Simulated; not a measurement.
## CaO (Fm-3m): C_O, q = +1

One charge state (+1) of a substitutional impurity in CaO (Fm-3m), run in a cell of 54 host atoms with 1 O taken out and 1 C put in.

Method: plane-wave PAW DFT, r2SCAN; relaxation and single points of a defect supercell at fixed charge in a uniform background.

**1. The starting structure**

The cell holds 54 atoms: 27 Ca, 26 O and 1 C. Cell: a = 10.173 Å, b = 10.173 Å, c = 10.173 Å, α = 60.0°, β = 60.0°, γ = 60.0°. It derives from CaO (space group Fm-3m). Nearest the centre at fractional (0.500, 0.500, 0.500): C28 at 0.00 Å, Ca47 at 2.40 Å, Ca51 at 2.40 Å, Ca35 at 2.40 Å, Ca33 at 2.40 Å, Ca45 at 2.40 Å, Ca29 at 2.40 Å, O24 at 3.39 Å. The cell carries charge +1.

As a file:

```xyz
54
Lattice="0.0000 7.1931 7.1931 7.1931 0.0000 7.1931 7.1931 7.1931 0.0000" Properties=species:S:1:pos:R:3 pbc="T T T"
Ca    0.0000    0.0000    0.0000
O     2.3977    2.3977    2.3977
Ca    2.3977    2.3977    0.0000
O     4.7954    4.7954    2.3977
Ca    4.7954    4.7954    0.0000
O     7.1931    7.1931    2.3977
Ca    2.3977    0.0000    2.3977
O     4.7954    2.3977    4.7954
Ca    4.7954    2.3977    2.3977
O     7.1931    4.7954    4.7954
Ca    7.1931    4.7954    2.3977
O     9.5908    7.1931    4.7954
Ca    4.7954    0.0000    4.7954
O     7.1931    2.3977    7.1931
Ca    7.1931    2.3977    4.7954
O     9.5908    4.7954    7.1931
Ca    9.5908    4.7954    4.7954
O    11.9885    7.1931    7.1931
Ca    0.0000    2.3977    2.3977
O     2.3977    4.7954    4.7954
Ca    2.3977    4.7954    2.3977
O     4.7954    7.1931    4.7954
Ca    4.7954    7.1931    2.3977
O     7.1931    9.5908    4.7954
Ca    2.3977    2.3977    4.7954
O     4.7954    4.7954    7.1931
Ca    4.7954    4.7954    4.7954
C     7.1931    7.1931    7.1931
Ca    7.1931    7.1931    4.7954
O     9.5908    9.5908    7.1931
Ca    4.7954    2.3977    7.1931
O     7.1931    4.7954    9.5908
Ca    7.1931    4.7954    7.1931
O     9.5908    7.1931    9.5908
Ca    9.5908    7.1931    7.1931
O    11.9885    9.5908    9.5908
Ca    0.0000    4.7954    4.7954
O     2.3977    7.1931    7.1931
Ca    2.3977    7.1931    4.7954
O     4.7954    9.5908    7.1931
Ca    4.7954    9.5908    4.7954
O     7.1931   11.9885    7.1931
Ca    2.3977    4.7954    7.1931
O     4.7954    7.1931    9.5908
Ca    4.7954    7.1931    7.1931
O     7.1931    9.5908    9.5908
Ca    7.1931    9.5908    7.1931
O     9.5908   11.9885    9.5908
Ca    4.7954    4.7954    9.5908
O     7.1931    7.1931   11.9885
Ca    7.1931    7.1931    9.5908
O     9.5908    9.5908   11.9885
Ca    9.5908    9.5908    9.5908
O    11.9885   11.9885   11.9885
```

The host's dielectric constants go in as inputs: 3.85 for the electrons alone, 16.67 with the ions, computed on the host (DFPT, PBEsol, on the r2SCAN cell), and a cell off the functional's own equilibrium shifts the ionic part.

The cell's shortest repeat is 10.2 Å.

The total moment is held at 3 μB.

**2. Relaxing the atoms, r2SCAN**

Each atom starts 0.05 Å or so off its site in a random direction: a symmetric start keeps its symmetry, and would miss off-centre moves and Jahn–Teller distortions. Forces are taken at one point at (¼, ¼, ¼). The cell holds 1 electron fewer than the neutral one, with a uniform background that keeps it neutral on the whole. The moment is locked at 3 μB to get this spin state; other moments, where tried, are runs of their own.

qp1_M3.relax/input.yaml reads:

```yaml
crystal:
  lattice:
    - [0.0, 2.39769239, 2.39769239]
    - [2.39769239, 0.0, 2.39769239]
    - [2.39769239, 2.39769239, 0.0]
  atoms:
    - { symbol: Ca, position: [0.0, 0.0, 0.0] }
    - { symbol: O, position: [0.5, 0.5, 0.5] }
  supercell: [3, 3, 3]
  defects: [{ substitution: { at: 27, symbol: C } }]
total_charge: 1
basis:
  ecutwfc: 500
  xc_grid: 2
hamiltonian:
  xc: r2scan
  pseudopotentials: { kind: paw, paw: { folder: soft_1 } }
kpoints:
  mp_grid: { grid: [1, 1, 1], shift: [0.25, 0.25, 0.25] }
magnetization:
  spin_polarized: true
  initial_magnetization: 3
  spin_locking: { lock_magnetization: hard }
scf:
  occupations: { method: fixed }
  max_iter: 100
output:
  forces: true
  charged_corrections: { epsilon: 3.85, static_epsilon: 16.67 }
relax:
  f_tol: 0.02
  max_steps: 80
  random_displacement: { amplitude: 0.05, seed: 4491 }
checkpoint:
  write: "../qp1_M3.relax.run"
  compress: false
  write_wavefunctions: true
  write_every: 100000
```

Launch:

```console
dft run input.yaml --threads 4 --pin off --max-ram 15073MiB --backend cpu --events-out ev --progress --plain --runs-dir out
```

Numbers of over 12 decimals in the logs are rounded to 6 here.

The log of the run:

```text
[... repeated set-up lines and file paths are left out, and long positions are rounded to six places ...]
Warning: This run holds its total moment fixed (magnetization.spin_locking.lock_magnetization: hard) and mixes its density by anderson or broyden (scf.mixing.algorithm, typed or taken by auto). [...]
Engine: dft, aarch64-unknown-linux-gnu
Pseudopotentials: kind: paw
Pseudopotential: Ca, paw, valence charge 10, recommended cutoff 500 eV (meta_gga), soft_1/Ca.paw
Pseudopotential: O, paw, valence charge 6, recommended cutoff 500 eV (meta_gga), soft_1/O.paw
Pseudopotential: C, paw, valence charge 4, recommended cutoff 500 eV (meta_gga), soft_1/C.paw
Functional definition: r2SCAN
  parameter k0 = 0.174
  parameter k1 = 0.065
  parameter a1 = 4.9479
  exchange = r2scan_x(k0 = k0, k1 = k1, a1 = a1)
  correlation = r2scan_c
Crystal: 54 atoms, lattice volume = 744.345 Å³
Basis set: ecut = 500 eV, 18883 PW (Γ), exchange–correlation on 150×150×150 points (8 copies of the dense FFT grid, shifted against one another)
Bands: 270, of which v1, the nominal top of the filled ones, is band 215 counted from 1 (214 counted from 0)
Symmetry: 1 space group operations
k-points: 1
Non-local potential: Ca, projectors of the file, l = 0: 3, l = 1: 2, l = 2: 2
Non-local potential: O, projectors of the file, l = 0: 2, l = 1: 2, l = 2: 1
Non-local potential: C, projectors of the file, l = 0: 2, l = 1: 2, l = 2: 1
PAW form: soft (Blöchl's): semilocal exchange-correlation on the pseudo side does not see the compensation charge
PAW frozen core: Ca, regenerated for the run's functional (the file was generated under x = pbe(κ = 0.804, μ = 0.219515), c = pbe(β = 0.066725))
PAW frozen core: O, regenerated for the run's functional (the file was generated under x = pbe(κ = 0.804, μ = 0.219515), c = pbe(β = 0.066725))
PAW frozen core: C, regenerated for the run's functional (the file was generated under x = pbe(κ = 0.804, μ = 0.219515), c = pbe(β = 0.066725))
PAW one-centre angular grid: Ca, 302 points (default); XC on 160 Gauss nodes
PAW one-centre angular grid: O, 302 points (default); XC on 160 Gauss nodes
PAW one-centre angular grid: C, 302 points (default); XC on 219 of its mesh's 2255 points in the sphere
Initial density: superposition of atomic densities (chi_scale 0.1, normalization cell, long waves kept (reshape's long-wave potential 0.33 eV rms))
Starting moments: Σ|m| = 3 μB on 54 of 54 sites
Initial wavefunctions: pseudopotential atomic-orbital guess
Functional: x = r2scan, c = r2scan; τ floored in thin density (d = 2e-4 eV/Å³)
SCF iter   1: F=—  HF=-64337.341297 eV  |F-HF|=—  |Δ(HF+E_count)|=         —  Δρ=5.63e-2 (↑4.81e-2 ↓5.63e-2)  dr2=1.17e2  dr2_τ=7.10e-1  dr2_m=3.73e-1  M=3.000 μB ∫|m|=3.084 μB  β_m=1.20  ethr=3.10e-3  ⟨swp⟩=9.0  Hψ=2565  notcnv=0  defer=105
preconditioner: auto → Resta (q_TF=auto, 2.489 Å⁻¹)  ε∞=3.1  [insulator: Δε(μ)=0.154 eV  Ē_g=18.205 eV  n_scr=180 (ndim 8)  ℏωp=26.4 eV  f_vac=0.000  ε∞_Penn≈3.1]
spin=Collinear: Resta preconditioning applied to the charge; magnetization (m = ρ↑ − ρ↓) channel mixes plain (no charge-response kernel on spin).
SCF iter   2: F=—  HF=-64321.414709 eV  |F-HF|=—  |Δ(HF+E_count)|=    1.59e1  Δρ=2.83e-2 (↑2.12e-2 ↓2.83e-2)  dr2=1.35e1  dr2_τ=7.46e-1  dr2_m=1.55e0  M=3.000 μB ∫|m|=3.624 μB  β_m=1.20  ethr=3.10e-3  ⟨swp⟩=5.0  Hψ=913  notcnv=0  defer=105  κ⁻¹=1.0e0(r=1)
SCF iter   3: F=—  HF=-64322.952057 eV  |F-HF|=—  |Δ(HF+E_count)|=    1.54e0  Δρ=1.53e-2 (↑1.39e-2 ↓1.53e-2)  dr2=7.69e0  dr2_τ=8.07e-2  dr2_m=5.38e-2  M=3.000 μB ∫|m|=3.442 μB  β_m=1.20  ethr=3.10e-3  ⟨swp⟩=3.0  Hψ=750  notcnv=0  defer=104  κ⁻¹=2.6e-2(r=2)
SCF iter   4: F=—  HF=-64323.486823 eV  |F-HF|=—  |Δ(HF+E_count)|=   5.35e-1  Δρ=8.93e-3 (↑8.87e-3 ↓8.93e-3)  dr2=2.36e0  dr2_τ=2.83e-2  dr2_m=2.63e-2  M=3.000 μB ∫|m|=3.207 μB  β_m=1.20  ethr=1.79e-3  ⟨swp⟩=3.0  Hψ=750  notcnv=0  defer=105  κ⁻¹=8.7e-3(r=3)
SCF iter   5: F=—  HF=-64324.118033 eV  |F-HF|=—  |Δ(HF+E_count)|=   6.31e-1  Δρ=5.31e-3 (↑3.96e-3 ↓5.31e-3)  dr2=5.35e-1  dr2_τ=9.72e-3  dr2_m=1.85e-2  M=3.000 μB ∫|m|=3.166 μB  β_m=1.20  ethr=5.50e-4  ⟨swp⟩=3.0  Hψ=939  notcnv=0  defer=105  κ⁻¹=1.3e-3(r=4)
SCF iter   6: F=—  HF=-64324.231824 eV  |F-HF|=—  |Δ(HF+E_count)|=   1.14e-1  Δρ=2.25e-3 (↑2.14e-3 ↓2.25e-3)  dr2=9.72e-2  dr2_τ=2.17e-3  dr2_m=1.46e-3  M=3.000 μB ∫|m|=3.178 μB  β_m=1.20  ethr=1.25e-4  ⟨swp⟩=3.0  Hψ=680  notcnv=0  defer=106  κ⁻¹=5.3e-4(r=5)
SCF iter   7: F=—  HF=-64324.257188 eV  |F-HF|=—  |Δ(HF+E_count)|=   2.54e-2  Δρ=1.15e-3 (↑9.72e-4 ↓1.15e-3)  dr2=3.27e-2  dr2_τ=6.86e-4  dr2_m=5.90e-4  M=3.000 μB ∫|m|=3.157 μB  β_m=1.20  ethr=2.27e-5  ⟨swp⟩=2.5  Hψ=715  notcnv=0  defer=107  κ⁻¹=1.3e-4(r=6)
SCF iter   8: F=—  HF=-64324.260211 eV  |F-HF|=—  |Δ(HF+E_count)|=   3.02e-3  Δρ=5.96e-4 (↑5.39e-4 ↓5.96e-4)  dr2=5.77e-3  dr2_τ=1.53e-4  dr2_m=1.23e-4  M=3.000 μB ∫|m|=3.141 μB  β_m=1.20  ethr=7.62e-6  ⟨swp⟩=3.0  Hψ=677  notcnv=0  defer=107  κ⁻¹=2.2e-5(r=7)
SCF iter   9: F=—  HF=-64324.264947 eV  |F-HF|=—  |Δ(HF+E_count)|=   4.74e-3  Δρ=1.52e-4 (↑1.52e-4 ↓1.51e-4)  dr2=3.22e-4  dr2_τ=1.78e-5  dr2_m=7.03e-6  M=3.000 μB ∫|m|=3.144 μB  β_m=1.20  ethr=1.34e-6  ⟨swp⟩=2.5  Hψ=896  notcnv=0  defer=107  κ⁻¹=3.8e-6(r=8)
SCF iter  10: F=—  HF=-64324.265387 eV  |F-HF|=—  |Δ(HF+E_count)|=   4.40e-4  Δρ=1.04e-4 (↑1.04e-4 ↓1.04e-4)  dr2=1.16e-4  dr2_τ=7.78e-6  dr2_m=7.73e-7  M=3.000 μB ∫|m|=3.143 μB  β_m=1.20  ethr=7.50e-8  ⟨swp⟩=2.5  Hψ=749  notcnv=0  defer=107  κ⁻¹=5.2e-6(r=8)
SCF iter  11: F=—  HF=-64324.265567 eV  |F-HF|=—  |Δ(HF+E_count)|=   1.80e-4  Δρ=3.66e-5 (↑3.65e-5 ↓3.66e-5)  dr2=1.60e-5  dr2_τ=8.19e-7  dr2_m=4.45e-7  M=3.000 μB ∫|m|=3.143 μB  β_m=1.20  ethr=2.70e-8  ⟨swp⟩=2.0  Hψ=869  notcnv=0  defer=107  κ⁻¹=2.9e-6(r=8)
SCF iter  12: F=-64324.265583 eV  HF=-64324.265582 eV  |F-HF|=9.20e-7  |Δ(HF+E_count)|=   1.57e-5  Δρ=8.33e-6 (↑8.33e-6 ↓8.19e-6)  dr2=1.13e-6  dr2_τ=2.90e-8  dr2_m=2.94e-8  M=3.000 μB ∫|m|=3.143 μB  ethr=2.33e-9  ⟨swp⟩=3.0  Hψ=1401  notcnv=0
SCF 1 converged in 12 iterations: F = -64324.265583 eV  dr2 = 1.13e-6
  greatest PAW one-centre occupation: 0.995 electrons in one spin orbital (limit 2), on the Ca atom at site 32 (counted from 0), in its partial waves of l = 0
relax step   1: F+E_penalty+E_count = -64324.26558332 eV  Δ(F+E_penalty+E_count) = +0.000e0 eV  max|allowed force component| = 2.910e0 eV/Å  Δτ_max = 0.0000 Å  (12 SCF iters, dr2 threshold 1.00e-5 eV, accepted)
[... the SCF cycles and remarks between the steps are left out from here to the last step ...]
relax step   2: F+E_penalty+E_count = -64325.76738542 eV  Δ(F+E_penalty+E_count) = -1.502e0 eV  max|allowed force component| = 4.383e-1 eV/Å  Δτ_max = 0.1947 Å  (8 SCF iters, dr2 threshold 1.00e-4 eV, accepted)
relax step   3: F+E_penalty+E_count = -64325.94916393 eV  Δ(F+E_penalty+E_count) = -1.818e-1 eV  max|allowed force component| = 3.074e-2 eV/Å  Δτ_max = 0.0570 Å  (7 SCF iters, dr2 threshold 1.20e-5 eV, accepted)
SCF iter   1: F=—  HF=-64325.946714 eV  |F-HF|=—  |Δ(HF+E_count)|=         —  Δρ=1.80e-4 (↑1.80e-4 ↓1.69e-4)  dr2=8.31e-4  dr2_τ=2.59e-3  dr2_m=1.13e-5  M=3.000 μB ∫|m|=3.105 μB  β_m=1.20  ethr=1.92e-6  ⟨swp⟩=6.0  Hψ=1515  notcnv=0  defer=107
SCF iter   2: F=—  HF=-64325.948311 eV  |F-HF|=—  |Δ(HF+E_count)|=   1.60e-3  Δρ=1.09e-4 (↑1.09e-4 ↓1.08e-4)  dr2=3.51e-4  dr2_τ=6.18e-6  dr2_m=3.38e-7  M=3.000 μB ∫|m|=3.106 μB  β_m=1.20  ethr=1.94e-7  ⟨swp⟩=2.0  Hψ=1009  notcnv=0  defer=107  κ⁻¹=1.0e0(r=1)
SCF iter   3: F=—  HF=-64325.948271 eV  |F-HF|=—  |Δ(HF+E_count)|=   4.02e-5  Δρ=5.88e-5 (↑5.88e-5 ↓5.83e-5)  dr2=8.94e-5  dr2_τ=1.75e-6  dr2_m=4.70e-8  M=3.000 μB ∫|m|=3.105 μB  β_m=1.20  ethr=8.18e-8  ⟨swp⟩=2.5  Hψ=773  notcnv=0  defer=99  κ⁻¹=3.5e-2(r=2)
SCF iter   4: F=—  HF=-64325.949734 eV  |F-HF|=—  |Δ(HF+E_count)|=   1.46e-3  Δρ=2.29e-5 (↑2.26e-5 ↓2.29e-5)  dr2=1.11e-5  dr2_τ=2.65e-7  dr2_m=3.41e-8  M=3.000 μB ∫|m|=3.105 μB  β_m=1.20  ethr=2.08e-8  ⟨swp⟩=2.0  Hψ=801  notcnv=0  defer=96  κ⁻¹=1.1e-3(r=3)
SCF iter   5: F=—  HF=-64325.949736 eV  |F-HF|=—  |Δ(HF+E_count)|=   1.95e-6  Δρ=9.10e-6 (↑9.10e-6 ↓8.85e-6)  dr2=1.81e-6  dr2_τ=4.37e-8  dr2_m=1.11e-8  M=3.000 μB ∫|m|=3.105 μB  β_m=1.20  ethr=2.60e-9  ⟨swp⟩=2.5  Hψ=775  notcnv=0  defer=96  κ⁻¹=2.6e-4(r=4)
SCF iter   6: F=—  HF=-64325.949736 eV  |F-HF|=—  |Δ(HF+E_count)|=   3.06e-7  Δρ=3.66e-6 (↑3.54e-6 ↓3.66e-6)  dr2=2.45e-7  dr2_τ=7.48e-9  dr2_m=4.51e-9  M=3.000 μB ∫|m|=3.105 μB  β_m=1.20  ethr=4.21e-10  ⟨swp⟩=2.5  Hψ=944  notcnv=0  defer=96  κ⁻¹=5.6e-5(r=5)
SCF iter   7: F=-64325.949736 eV  HF=-64325.949736 eV  |F-HF|=3.30e-8  |Δ(HF+E_count)|=   1.10e-7  Δρ=2.17e-6 (↑2.03e-6 ↓2.17e-6)  dr2=6.44e-8  dr2_τ=2.41e-9  dr2_m=9.18e-10  M=3.000 μB ∫|m|=3.105 μB  ethr=2.33e-11  ⟨swp⟩=3.0  Hψ=1406  notcnv=0
SCF 4 converged in 7 iterations: F = -64325.949736 eV  dr2 = 6.44e-8
relax step   4: F+E_penalty+E_count = -64325.94973636 eV  Δ(F+E_penalty+E_count) = -5.724e-4 eV  max|allowed force component| = 1.672e-2 eV/Å  Δτ_max = 0.0049 Å  (7 SCF iters, accepted)
NSCF: frozen V_eff on 1 k-points
the band table was solved once a step of the walk had ended and its energy, with any forces and stress, was formed, with the checks that follow a solve (2415 applications of the Hamiltonian). They found nothing against the state; [...]
iter 1 solved again at ethr=1.50e-11 eV; its pass at ethr=3.10e-3 eV (dr2=6.42e-8 eV) is discarded
SCF iter   1: F=—  HF=-64325.949736 eV  |F-HF|=—  |Δ(HF+E_count)|=         —  Δρ=2.17e-6 (↑2.03e-6 ↓2.17e-6)  dr2=6.44e-8  dr2_τ=2.41e-9  dr2_m=9.19e-10  M=3.000 μB ∫|m|=3.105 μB  β_m=1.20  ethr=1.50e-11  ⟨swp⟩=1.0  Hψ=1502  notcnv=0
SCF iter   2: F=-64325.949736 eV  HF=-64325.949736 eV  |F-HF|=2.17e-8  |Δ(HF+E_count)|=   1.90e-8  Δρ=1.53e-6 (↑1.49e-6 ↓1.53e-6)  dr2=3.50e-8  dr2_τ=1.26e-9  dr2_m=8.22e-11  M=3.000 μB ∫|m|=3.105 μB  ethr=1.50e-11  ⟨swp⟩=3.0  Hψ=1051  notcnv=0
SCF 5 converged in 2 iterations: F = -64325.949736 eV  dr2 = 3.50e-8
NSCF: frozen V_eff on 1 k-points
the band table was solved once a step of the walk had ended and its energy, with any forces and stress, was formed, with the checks that follow a solve (1751 applications of the Hamiltonian). They found nothing against the state; [...]
SCF converged after 2 iterations
Stability not checked: this state was not tested for a lower state beside it, because the mixer in use, unlike msr1, does not test its closes by its own steps (another_mixer; see scf.mixing.algorithm and scf.lower_state_search)
Magnetization: 3.0000 μB (216.0000 up, 213.0000 down)
Absolute magnetization: 3.1094 μB (∫|ρ↑−ρ↓|, with the PAW one-centre terms)
Spin contamination: 0.0094 ħ² per cell (⟨S²⟩ above its minimum at these occupations)
Per-site moments (μB) at R_I (Å): [(0.00139986, 0.983148), (-0.000201856, 0.987031), (-0.000101759, 0.987081), [... 51 left out ...]
Free energy (F): -64325.949736 eV
Harris-Foulkes:  -64325.949736 eV  (|F-HF|=2.17e-8)
Internal energy: -64325.949736 eV  (E = F + TS)
E sigma→0 (E₀):  -64325.949736 eV
Fermi energy:    7.398555 (↑ 7.398555, ↓ 7.370287) eV
--- Per-component energies (eV) ---
  E_band       = -3027.017462
  E_kinetic    = 11426.422193
  E_local      = -23932.132059  (includes V_loc(G=0)·N_el)
  E_nonlocal   = 3788.080173
  E_hartree    = 7960.281930
  E_xc         = -5370.942823
  E_vxc        = -7644.287217  (∫ρ·V_xc dr)
  E_paw        = -27902.695210  (= ΣΔE_a)
  E_vpaw       = -3054.467243  (= ΣTr[D̂ρ^β])
  E_aug_tail   = 0.006932  (compensation charges beyond the density's cutoff)
  E_vtau       = 468.796621  (kinetic-family band-sum trace: ∫τ·v_τ [+ j·A + Jᵃ·Aᵃ] dr)
  E_ewald      = -30288.157660
  E_core_change = -6.813213  (= ΣΔE_core)
  E_smearing   = -0.000000  (= −TS)
  E_closure    = 0.000000  (closes the sum)
  E_deformation_potential = 19.351083  (in the stress; not in F)
  Σ components = -64325.949736   (vs F -64325.949736, Δ=0.00e0)
--- Forces (eV/Å), atoms counted from 1 ---
  atom   1  Ca    -0.00160770     0.00080830    -0.00006040
  atom   2  O     -0.00329480    -0.00198476    -0.00198187
  [... 25 atoms left out ...]
  atom  28  C     -0.00027974    -0.00041272    -0.00203338
  atom  29  Ca    -0.00458737     0.00774301    -0.00174835
  [... 3 atoms left out ...]
  atom  33  Ca     0.01499479    -0.00078445     0.00470075
  [... 1 atom left out ...]
  atom  35  Ca     0.00067207    -0.01284525     0.00136973
  [... 4 atoms left out ...]
  atom  40  O     -0.00294350     0.00220254    -0.00222972
  [... 3 atoms left out ...]
  atom  44  O     -0.00289141     0.00109191     0.00353221
  atom  45  Ca    -0.00254045     0.01626378    -0.00167651
  atom  46  O     -0.00169175     0.00411619     0.00231018
  atom  47  Ca    -0.01823640     0.00224236    -0.00703035
  [... 3 atoms left out ...]
  atom  51  Ca     0.00278645    -0.00513705     0.00204636
  [... 3 atoms left out ...]
  max |Σ_I F_I| component: 8.06e-2 eV/Å
--- Charged-cell corrections in eV (Makov–Payne, q = +1.000 e, ε = 16.670) ---
  F (periodic)     = -64325.949736  (uncorrected; the corrections below are reported, never added to it)
  E_corr1          = +0.137647  (monopole, q²α_M/2εL)
  F Makov-Payne    = -64325.812089  (F + E_corr1; no measured alignment; for a localised charge, not one spread in a band: unchecked)
  no potential alignment in this run, which stands beside a crystal: run the host's input off dft write-host-input, and read the two finished runs by dft place-levels (neither reads a slab, a wire or a sheet, whose cell leaves a vacuum)
--- Band table (eV) ---
  k-point 0 ↑: bands = ["-31.5880", "-31.5635", "-31.5586", "-31.5585", [... 262 left out ...] "15.8757", "15.9272", "15.9274", "15.9707"]
  k-point 0 ↓: bands = ["-31.5663", "-31.5405", "-31.5344", "-31.5344", [... 262 left out ...] "15.8926", "15.9549", "15.9550", "15.9870"]
--- Relaxed structure (4 steps of the walk, 4 accepted, 0 SCFs on fresh bases) ---
  F+E_penalty+E_count = -64325.94973636 eV   max|allowed force component| = 1.672e-2 eV/Å
  atoms:
    - { symbol: Ca, position: [0.000483, -0.000765, -0.000219] }
    - { symbol: O, position: [0.166841, 0.165575, 0.166154] }
    [... 25 atoms left out ...]
    - { symbol: C, position: [0.500523, 0.499262, 0.499737] }
    - { symbol: Ca, position: [0.323665, 0.322618, 0.676316] }
    [... 3 atoms left out ...]
    - { symbol: Ca, position: [0.323829, 0.675660, 0.322943] }
    [... 1 atom left out ...]
    - { symbol: Ca, position: [0.323980, 0.675875, 0.676641] }
    [... 4 atoms left out ...]
    - { symbol: O, position: [0.832538, 0.167244, 0.499754] }
    [... 3 atoms left out ...]
    - { symbol: O, position: [0.832549, 0.499256, 0.167646] }
    - { symbol: Ca, position: [0.676941, 0.322659, 0.322888] }
    - { symbol: O, position: [0.832503, 0.499325, 0.499811] }
    - { symbol: Ca, position: [0.677113, 0.322891, 0.676592] }
    [... 3 atoms left out ...]
    - { symbol: Ca, position: [0.677284, 0.675919, 0.323201] }
    [... 3 atoms left out ...]
```

Wall time 2.9 min (4 threads of Arm Neoverse V1, shared host); peak memory 3.2 GiB.

Relaxation path:

```
step  energy less that of the first step (eV)  largest force component (eV/Å)
   1                                   0.0000                          2.9103
   2                                  -1.5018                          0.4383
   3                                  -1.6836                          0.0307
   4                                  -1.6842                          0.0167
```

The atoms that moved most (Å, from the sites as typed, ahead of the random displacement, the mean shift of all atoms taken out):

| atom | dx | dy | dz | length |
| --- | --- | --- | --- | --- |
| Ca35 | 0.145 | 0.003 | 0.001 | 0.145 |
| Ca33 | -0.003 | -0.145 | -0.002 | 0.145 |
| Ca45 | -0.145 | -0.003 | -0.001 | 0.145 |
| Ca51 | 0.001 | 0.002 | 0.145 | 0.145 |
| Ca47 | 0.003 | 0.145 | 0.002 | 0.145 |
| Ca29 | -0.001 | -0.002 | -0.145 | 0.145 |
| O38 | -0.014 | 0.001 | 0.001 | 0.014 |
| O50 | 0.000 | -0.001 | 0.014 | 0.014 |

The largest force component ends at 0.0167 eV/Å, within the tolerance of 0.02 eV/Å. The energy fell by 1.68 eV, counted from the randomly displaced start.

Neighbours of C28 at the end:

```csv
atom,distance (Å)
Ca51,2.542
Ca47,2.542
Ca45,2.542
Ca33,2.543
Ca29,2.543
Ca35,2.543
O40,3.377
O46,3.378
O44,3.378
O32,3.378
O22,3.378
O34,3.378
O16,3.378
O24,3.378
O10,3.378
O26,3.379
```

(Part 1 of 2 ends here.)

[Logs are printed without paths, hosts, clocks, repeated set-up lines and the standing remarks that a program may print on its own settings, such as how far it seeks lower states.]

[Hosts, paths, dates, database ids (printed as entryN), source tags and the programs' standing remarks are cut or masked in the printed files.]

[A defect's name tells the site on which it was built; relaxed atoms can leave that site.]

[For some hosts the program warned that the k-mesh of the response run may be too coarse for force constants and the static dielectric constant; such warnings are not shown here.]
